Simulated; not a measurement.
# ScBi (Fm-3m): phonons and vibrational spectra, part 2 of 2

Aim: the phonons of ScBi (Fm-3m) at a cell relaxed beforehand at this level. After the zone centre comes a 4×4×4 q mesh on a 12×12×12 k mesh.

DFT PBEsol, scalar-relativistic, plane waves, PAW; PAW set soft_1.

So far. Step 2 (Zone-centre response): Before it was imposed, the acoustic sum rule was missed by 2.9e-5 eV/Å². Small misses are needed for a sound result but don't prove that mesh and cutoff are converged. The lowest optical mode is real, 195 cm⁻¹.

## Step 3: Response at finite wavevector

Stability and thermal properties need the whole zone. Linear response on a 4×4×4 q mesh gives force constants as far as a supercell of that size would.

input.yaml reads:

```yaml
crystal:
  lattice:
    - [0.0, 2.9704017169, 2.9704017169]
    - [2.9704017169, 0.0, 2.9704017169]
    - [2.9704017169, 2.9704017169, 0.0]
  atoms:
    - { symbol: Sc, position: [0.5, 0.5, 0.5] }
    - { symbol: Bi, position: [0.0, 0.0, 0.0] }
kpoints:
  mp_grid: { grid: [12, 12, 12] }
hamiltonian:
  xc: pbesol
  pseudopotentials: { kind: paw, paw: { folder: soft_1 }, xc_functional: pbe }
scf:
  occupations: { method: methfessel_paxton, width: 0.2 }
output:
  eigenvalues: true
phonons:
  method: dfpt
  qmesh: [4, 4, 4]
  temperatures: { t_max: 1000, t_step: 50 }
  qpath:
    path:
      - [[0.0, 0.0, 0.0], [0.5, 0.0, 0.5], [0.625, 0.25, 0.625]]
      - [[0.375, 0.375, 0.75], [0.0, 0.0, 0.0], [0.5, 0.5, 0.5], [0.5, 0.25, 0.75], [0.5, 0.0, 0.5]]
    npoints: 10
```

Run with:

```bash
$ dft run input.yaml --threads 4 --pin off --max-ram 10240MiB --backend cpu --events-out ev --progress --plain --runs-dir out
```

Numbers of over 12 decimals in the logs are rounded to 6 here.

The program printed:

```text
[...]
Crystal: 2 atoms, lattice volume = 52.417 Å³
Basis set: ecut = 420 eV, 965 PW (Γ), exchange–correlation on 60×60×60 points (8 copies of the dense FFT grid, shifted against one another)
Bands: 17, of which v1, the nominal top of the filled ones, is band 13 counted from 1 (12 counted from 0)
Symmetry: 48 space group operations
k-points: 72 of 1728
[...]
SCF iter   1: F=—  HF=-14357.534303 eV  |F-HF|=—  |Δ(HF+E_count)|=         —  Δρ=3.66e-2  dr2=1.02e0  ethr=3.10e-3  ⟨swp⟩=5.1  Hψ=5178  notcnv=0
[...]
SCF iter  10: F=-14357.306867 eV  HF=-14357.306867 eV  |F-HF|=1.82e-12  |Δ(HF+E_count)|=  2.55e-11  S|Δr|=    0.00e0  Δρ=4.43e-8  dr2=6.45e-13  ethr=1.00e-12  ⟨swp⟩=4.2  Hψ=5675  notcnv=0
[...]
SCF 1 converged in 10 iterations: F = -14357.306867 eV  dr2 = 6.45e-13
[...]
iter 1 solved again at ethr=9.81e-8 eV; its pass at ethr=3.10e-3 eV (dr2=2.55e-5 eV) is discarded
SCF iter   1: F=—  HF=-14357.306866 eV  |F-HF|=—  |Δ(HF+E_count)|=         —  Δρ=8.92e-7  dr2=2.51e-10  ethr=9.81e-8  ⟨swp⟩=3.0  Hψ=8749  notcnv=0
eigensolver tolerance schedule: the retry pair's looser diagonalisation over-reported the residual by 101811.31 of it (diagonalisation noise at an unbounded share of the residual, at the tolerance the schedule requests for it); recorded, not acted on — ethr = c·dr2/N_el stays at c = 1.0e-1
[...]
SCF iter   2: F=—  HF=-14357.306867 eV  |F-HF|=—  |Δ(HF+E_count)|=   3.04e-7  S|Δr|=    0.00e0  Δρ=5.65e-7  dr2=1.36e-10  ethr=1.00e-12  ⟨swp⟩=3.0  Hψ=3021  notcnv=0
[...]
SCF iter   5: F=-14357.306867 eV  HF=-14357.306867 eV  |F-HF|=1.82e-12  |Δ(HF+E_count)|=  7.28e-12  S|Δr|=    0.00e0  Δρ=1.09e-7  dr2=3.76e-12  ethr=1.00e-12  ⟨swp⟩=2.0  Hψ=2373  notcnv=0
SCF 2 converged in 5 iterations: F = -14357.306867 eV  dr2 = 3.76e-12
phonons: the bands overlap, so this run is a metal and interpolates without the dipole-dipole term. If the crystal is really an insulator or semiconductor, its LO-TO splitting is missing
NSCF: frozen V_eff on 72 k-points
[...]
DFPT response loops at q = (0, 0, 0) (fractional): preconditioner auto → Kerker (q_TF=auto, 2.427 Å⁻¹) (partly filled bands, converged f_vac=0.000); β = 1.00, the filter's whole step (`scf.mixing.beta` (0.50) is not read by the response loops under this deck's `scf.mixing.preconditioner`; to damp them name `kerker` or `kerker_dos`, under which they read `scf.mixing.beta`, and type it under 1.00, their step now; both keys bind the ground state too); Broyden in place of MSR1
[...]
SCF converged after 10 iterations
[...]
Free energy (F): -14357.306867 eV
[...]
Internal energy: -14357.307042 eV  (E = F + TS)
E sigma→0 (E₀):  -14357.306910 eV
Entropy (-TS):   0.000175 eV (0.088 meV/atom)
Fermi energy:    11.167345 eV
[...]
--- Band table (eV; the first three rows and the last of 72) ---
  k-point 0: bands = [... 9 lower, -0.6537, 11.8849, 11.8849, 11.8849, 12.3253, 12.3253, 12.5109, 12.5109]
  k-point 1: bands = [... 9 lower, -0.5845, 11.1831, 11.5308, 11.5308, 12.0319, 12.0319, 12.4430, 13.2685]
  k-point 2: bands = [... 9 lower, -0.3846, 9.8691, 10.8539, 10.8539, 12.1463, 12.1463, 12.4428, 14.1426]
  k-point 71: bands = [... 9 lower, 0.8573, 8.2239, 8.2239, 8.8108, 12.7798, 12.7798, 13.1214, 13.2128]
--- Phonons (Γ-DFPT): 2 representative perturbations + reference (Σ response iterations 6) ---
  ASR residual: 2.785e-5 → 0.000e0 eV/Å²; symmetrization residual: 5.584e-7 eV/Å²
  ASR residual per site (eV/Å²): 8.11e-6 2.78e-5
  Γ frequencies (cm⁻¹): 0.00 0.00 0.00 194.86 194.86 194.86
--- Phonons (arbitrary-q DFPT): 8 irreducible q on the 4×4×4 mesh ---
  q = [0.0000, 0.0000, 0.0000] (star 1, of the zone-centre solve; hermiticity 2.16e-7, symmetrization 2.36e-12): -0.00 0.00 0.00 194.86 194.86 194.86
  q = [0.0000, 0.0000, 0.2500] (star 8, 2 solved perturbations on 936 of 1728 k-point pairs; hermiticity 4.84e-7, symmetrization 3.98e-13): 56.99 56.99 74.83 178.23 178.23 207.83
[...]
q = [0.0000, 0.2500, 0.2500] (star 6, 4 solved perturbations in 1608 linear systems a pass and spin channel, the states on 510 of 1728 k-point pairs; hermiticity 2.89e-6, symmetrization 1.74e-13): 36.44 36.44 95.09 175.59 195.41 195.41
[...]
sum rule: each row above includes the acoustic sum rule's correction from the zone centre's row sums; it moved no ω² by more than (0.22 cm⁻¹)²
  mesh force constants: q→R imaginary residual 5.36e-18; ASR residual 2.785e-5 → 0.000e0 eV/Å²; symmetrization residual 5.329e-15 eV/Å²
  interpolated dispersion: 62 rows × 6 modes
  density of states and harmonic sums: on the 20×20×20 q-mesh, interpolated from the force constants of a 4×4×4 supercell (no non-analytic term)
  largest difference from the sums on the solved wave vectors: F 1.38e-2 eV, S 1.78e-5 and C_V 4.01e-6 eV/K
  zero-point energy: 0.048143 eV/cell   skipped modes (ω ≤ 0): 3   left out of the sums: 6.25e-5 of the cell's modes: C_V's classical limit lies that fraction below 3 k_B per atom; for a crystal, a wire or a layer, F and S can be off by more, and a phonons.interpolated_qmesh denser along its periods is the remedy for the sampling
```

Wall time 6.3 min (4 threads of Arm Neoverse V1, shared host); peak memory 3.6 GiB.

This step gave:

```yaml
sum_rule_residual_before_enforcement: 2.78e-5 eV/Å²
lowest_frequency_on_the_path: 0 cm⁻¹
highest_frequency_on_the_path_or_at_a_solved_wavevector: 223.9 cm⁻¹
mean_frequency: 129.4 cm⁻¹
debye_temperature_second_moment: 266 K
logarithmic_mean_frequency: 112.6 cm⁻¹
lowest_mode_on_the_q_mesh_acoustic_modes_at_gamma_apart: 36.44 cm⁻¹
zero_point_energy_per_atom: 24.07 meV
heat_capacity_at_300_k: 24.00 J/(mol atoms K)
vibrational_entropy_at_300_k: 40.80 J/(mol atoms K)
edges_of_the_widest_gap_between_branches_on_path_and_mesh: 105.5, 158.9 cm⁻¹
```

Frequencies (cm⁻¹) solved at each irreducible wavevector; negative means imaginary. Frequencies by wavevector, by row:

| q in reciprocal lattice units | star | mode 1 | mode 2 | mode 3 | mode 4 | mode 5 | mode 6 |
| --- | --- | --- | --- | --- | --- | --- | --- |
| 0 0 0 | 1 | 0 | 0 | 0 | 194.9 | 194.9 | 194.9 |
| 0 0 0.25 | 8 | 57 | 57 | 74.8 | 178.2 | 178.2 | 207.8 |
| 0 0 -0.5 | 4 | 89.9 | 89.9 | 105.5 | 158.9 | 158.9 | 223.9 |
| 0 0.25 0.25 | 6 | 36.4 | 36.4 | 95.1 | 175.6 | 195.4 | 195.4 |
| 0 0.25 -0.5 | 24 | 70.4 | 76.8 | 77.8 | 176.6 | 181.7 | 207.6 |
| 0 0.25 -0.25 | 12 | 45.2 | 90.2 | 101.2 | 159.5 | 196.5 | 202.8 |
| 0 -0.5 -0.5 | 3 | 45.1 | 49.9 | 49.9 | 187.3 | 187.3 | 194 |
| 0.25 -0.5 -0.25 | 6 | 50.4 | 50.4 | 97.9 | 187.6 | 194.8 | 194.8 |

Interpolated from a 4×4×4 q mesh. Phonon branches along the path, in cm⁻¹:

| point | branch 1 | branch 2 | branch 3 | branch 4 | branch 5 | branch 6 |
| --- | --- | --- | --- | --- | --- | --- |
| Γ | 0 | 0 | 0 | 195 | 195 | 195 |
| halfway | 36 | 36 | 95 | 176 | 195 | 195 |
| X | 45 | 50 | 50 | 187 | 187 | 194 |
| halfway | 47 | 58 | 60 | 184 | 193 | 194 |
| U | 49 | 74 | 80 | 175 | 195 | 202 |
| jump to K | 49 | 74 | 80 | 175 | 195 | 202 |
| halfway | 40 | 76 | 90 | 166 | 196 | 200 |
| Γ | 0 | 0 | 0 | 195 | 195 | 195 |
| halfway | 57 | 57 | 75 | 178 | 178 | 208 |
| L | 90 | 90 | 106 | 159 | 159 | 224 |
| halfway | 75 | 76 | 97 | 168 | 182 | 212 |
| W | 50 | 50 | 98 | 188 | 195 | 195 |
| halfway | 48 | 50 | 77 | 188 | 191 | 194 |
| X | 45 | 50 | 50 | 187 | 187 | 194 |

The phonon branches as a text plot (rows in cm⁻¹):

```
    219 |                                     ********
    210 |                                   **        **
    201 |               ************     ***            **
    191 |*******************    ***********             *********
    182 |   ***  *     **         **       **         ** *
    173 |      **        ***     *           *      *****
    163 |                   *****             ********
    154 |
    145 |
    135 |
    126 |
    117 |
    107 |                                       ***
     98 |      **           ****              **   *********
     89 |    **  *         ******            *  *****       *
     79 |                ***    **          * **     **      *
     70 |   *     **    ***                  *         *      *
     61 |              **        ***       **           *
     51 |  *      ***** *****     **      *              ********
     42 |       **   ***     ****   *      *                   **
     33 |    ***                 ****    **
     23 | ***                       **   *
     14 | *                          *  *
      5 |*                            **
         Γ           X  U|K            Γ         L        W     X
```

The phonon density of states has structure finer than the step of the table below, so its rows give means over 5 cm⁻¹, whole bins alone (the curve runs from 1 to 225 cm⁻¹). Peaks (cm⁻¹: height): 51.0: 0.0740, 89.0: 0.0675, 97.0: 0.0863, 193.0: 0.112.

Tetrahedra on a 20×20×20 mesh, mean over bins of 2 cm-1. Interpolated from a 4×4×4 q mesh. Table of phonon density of states by wavenumber; means over each step:

| wavenumber (cm⁻¹) | phonon density of states (1/cm⁻¹/cell) |
| --- | --- |
| 5 | 6.6e-5 |
| 10 | 3.6e-4 |
| 15 | 9.7e-4 |
| 20 | 0.00198 |
| 25 | 0.00352 |
| 30 | 0.00599 |
| 35 | 0.0102 |
| 40 | 0.0172 |
| 45 | 0.0314 |
| 50 | 0.0629 |
| 55 | 0.0506 |
| 60 | 0.0419 |
| 65 | 0.0394 |
| 70 | 0.0391 |
| 75 | 0.0405 |
| 80 | 0.0443 |
| 85 | 0.0529 |
| 90 | 0.0538 |
| 95 | 0.0650 |
| 100 | 0.0354 |
| 105 | 0.00257 |
| 110 | 0 |
| 115 | 0 |
| 120 | 0 |
| 125 | 0 |
| 130 | 0 |
| 135 | 0 |
| 140 | 0 |
| 145 | 0 |
| 150 | 0 |
| 155 | 4.8e-4 |
| 160 | 0.0233 |
| 165 | 0.0430 |
| 170 | 0.0488 |
| 175 | 0.0513 |
| 180 | 0.0492 |
| 185 | 0.0558 |
| 190 | 0.0764 |
| 195 | 0.0877 |
| 200 | 0.0512 |
| 205 | 0.0480 |
| 210 | 0.0320 |
| 215 | 0.0207 |
| 220 | 0.0108 |

The partial phonon density of states has structure finer than the step of the table below, so its rows give means over 5 cm⁻¹, whole bins alone (the curve runs from -10 to 240 cm⁻¹). Peaks (cm⁻¹: height): Bi 49.8: 0.0542, 65.6: 0.0404, 89.2: 0.0579, 95.5: 0.0655, 193.1: 0.0154; Sc 49.8: 0.0111, 193.1: 0.0805.

Phonopy on the run's constants, 17x17x17 mesh, Gaussian sigma 2.0 cm-1. Interpolated from a 4×4×4 q mesh. Partial phonon density of states against wavenumber; means over each step; values in 1/cm⁻¹/cell:

| wavenumber (cm⁻¹) | Bi | Sc |
| --- | --- | --- |
| -5 | 1.3e-5 | 1.2e-6 |
| 0 | 7.7e-5 | 1.6e-5 |
| 5 | 2.7e-5 | 4.5e-6 |
| 10 | 3.9e-4 | 8.4e-5 |
| 15 | 8.9e-4 | 1.9e-4 |
| 20 | 0.00178 | 3.7e-4 |
| 25 | 0.00305 | 6.4e-4 |
| 30 | 0.00511 | 0.00105 |
| 35 | 0.00889 | 0.00180 |
| 40 | 0.0154 | 0.00306 |
| 45 | 0.0288 | 0.00580 |
| 50 | 0.0494 | 0.0100 |
| 55 | 0.0419 | 0.00801 |
| 60 | 0.0330 | 0.00582 |
| 65 | 0.0364 | 0.00583 |
| 70 | 0.0312 | 0.00430 |
| 75 | 0.0379 | 0.00455 |
| 80 | 0.0395 | 0.00350 |
| 85 | 0.0490 | 0.00298 |
| 90 | 0.0538 | 0.00200 |
| 95 | 0.0591 | 0.00154 |
| 100 | 0.0371 | 7.4e-4 |
| 105 | 0.00507 | 9.0e-5 |
| 110 | 1.2e-4 | 6.0e-7 |
| 115 | 0 | 0 |
| 120 | 0 | 0 |
| 125 | 0 | 0 |
| 130 | 0 | 0 |
| 135 | 0 | 0 |
| 140 | 0 | 0 |
| 145 | 0 | 0 |
| 150 | 0 | 6.4e-6 |
| 155 | 3.1e-5 | 0.00230 |
| 160 | 6.8e-4 | 0.0237 |
| 165 | 0.00229 | 0.0397 |
| 170 | 0.00362 | 0.0438 |
| 175 | 0.00473 | 0.0458 |
| 180 | 0.00588 | 0.0440 |
| 185 | 0.00767 | 0.0486 |
| 190 | 0.0117 | 0.0638 |
| 195 | 0.0133 | 0.0720 |
| 200 | 0.00597 | 0.0478 |
| 205 | 0.00353 | 0.0424 |
| 210 | 0.00195 | 0.0304 |
| 215 | 8.7e-4 | 0.0201 |
| 220 | 2.5e-4 | 0.0109 |
| 225 | 2.3e-5 | 0.00226 |
| 230 | 0 | 3.5e-5 |
| 235 | 0 | 0 |

Second derivatives of the energy by pair, one row for each kind of neighbour of each atom listed. Each entry sums the pair over the periodic images of the supercell that the q mesh stands for, and in a polar crystal it holds the long-range dipole part too. Force constants by pair, by row:

| atom | neighbour | distance (Å) | third of the trace (eV/Å²) | along the pair's line (eV/Å²) |
| --- | --- | --- | --- | --- |
| Sc1 | itself | 0 | 5.343 | – |
| Sc1 | Bi | 2.97 | -0.8659 | -2.419 |
| Sc1 | Sc | 4.201 | -0.0125 | -0.3199 |
| Sc1 | Bi | 5.145 | -0.0395 | -0.0862 |
| Sc1 | Sc | 5.941 | -0.0407 | -0.0686 |
| Sc1 | Bi | 6.642 | 0.0212 | 0.0692 |
| Sc1 | Sc | 7.276 | 0.0094 | 0.0311 |
| Bi2 | itself | 0 | 6.689 | – |
| Bi2 | Sc | 2.97 | -0.8659 | -2.419 |
| Bi2 | Bi | 4.201 | -0.0858 | -0.3272 |
| Bi2 | Sc | 5.145 | -0.0395 | -0.0862 |
| Bi2 | Bi | 5.941 | -0.0778 | -0.2141 |
| Bi2 | Sc | 6.642 | 0.0212 | 0.0692 |
| Bi2 | Bi | 7.276 | 0.0073 | 0.0202 |

Harmonic thermodynamic functions per atom, from the density of states. Interpolated from a 4×4×4 q mesh. Thermodynamic functions, by row:

| T (K) | F_vib (meV/atom) | S (J/mol-atom/K) | C_V (J/mol-atom/K) |
| --- | --- | --- | --- |
| 0 | 24.07 | 0 | 0 |
| 50 | 22.91 | 6.599 | 10.56 |
| 100 | 16.81 | 16.7 | 18.4 |
| 200 | -8.65 | 31.26 | 22.91 |
| 300 | -46.28 | 40.8 | 24 |
| 400 | -92.34 | 47.76 | 24.4 |
| 500 | -144.8 | 53.23 | 24.59 |
| 600 | -202.3 | 57.73 | 24.7 |
| 700 | -264.2 | 61.54 | 24.76 |
| 800 | -329.7 | 64.85 | 24.8 |
| 900 | -398.5 | 67.77 | 24.83 |
| 1000 | -470.1 | 70.39 | 24.85 |

Harmonic mean-square displacement, third of the trace. Interpolated from a 4×4×4 q mesh. Mean square displacements, by row:

| T (K) | Sc1 U_eq (Å²) | Bi2 U_eq (Å²) |
| --- | --- | --- |
| 0 | 0.00251 | 0.00115 |
| 100 | 0.0042 | 0.00297 |
| 300 | 0.01046 | 0.0084 |
| 600 | 0.02047 | 0.0167 |

Symmetry leaves 8 wavevectors to solve. The lowest mode among them, the acoustic zeros apart, lies at q = (0, 0.25, 0.25) and is real, 36.4 cm⁻¹.

## Step 4: Results

| Property | Result |
| --- | --- |
| space group (within 0.01 Å) | Fm-3m |
| volume per atom | 26.2 Å³ |
| electronic character | no gap on this mesh |
| highest optical mode at the zone centre (no LO-TO term) | 195 cm⁻¹ |
| lowest optical zone-centre mode | 195 cm⁻¹ |
| lowest mode on the q mesh (acoustic modes at Γ apart) | 36.4 cm⁻¹ |
| highest frequency on the path or at a solved wavevector | 224 cm⁻¹ |
| zero-point energy per atom | 24.1 meV |
| heat capacity at 300 K | 24.0 J/(mol atoms K) |
| vibrational entropy at 300 K | 40.8 J/(mol atoms K) |
| Debye temperature (second moment) | 266 K |
| imaginary modes on the 4×4×4 q mesh | none |

The structure is a minimum as far as tested: no mode is imaginary at the 8 irreducible wavevectors of the 4×4×4 mesh, and the softest away from the acoustic zeros lies at 36 cm⁻¹. The optical modes at Γ form one degenerate level at 195 cm⁻¹. The highest mode in this list at Γ, 194.9 cm⁻¹, is mostly motion of Sc (82 % of the kinetic energy). On the path and the mesh, the widest gap between branches runs from 106 to 159 cm⁻¹. With no gap, or one that is small against the smearing, the frequencies hang on the k mesh and the smearing, most of all near Kohn anomalies. Spin-orbit coupling is left out, which can matter for the heavy elements here. The PAW files were made for PBE and serve the other functionals too. These are harmonic frequencies at zero temperature: anharmonic shifts, linewidths and thermal expansion are left out.

[Logs are printed without paths, hosts, clocks, repeated set-up lines and the standing remarks that a program may print on its own settings, such as how far it seeks lower states.]

[Hosts, paths, dates, database ids (printed as entryN), source tags and the programs' standing remarks are cut or masked in the printed files.]
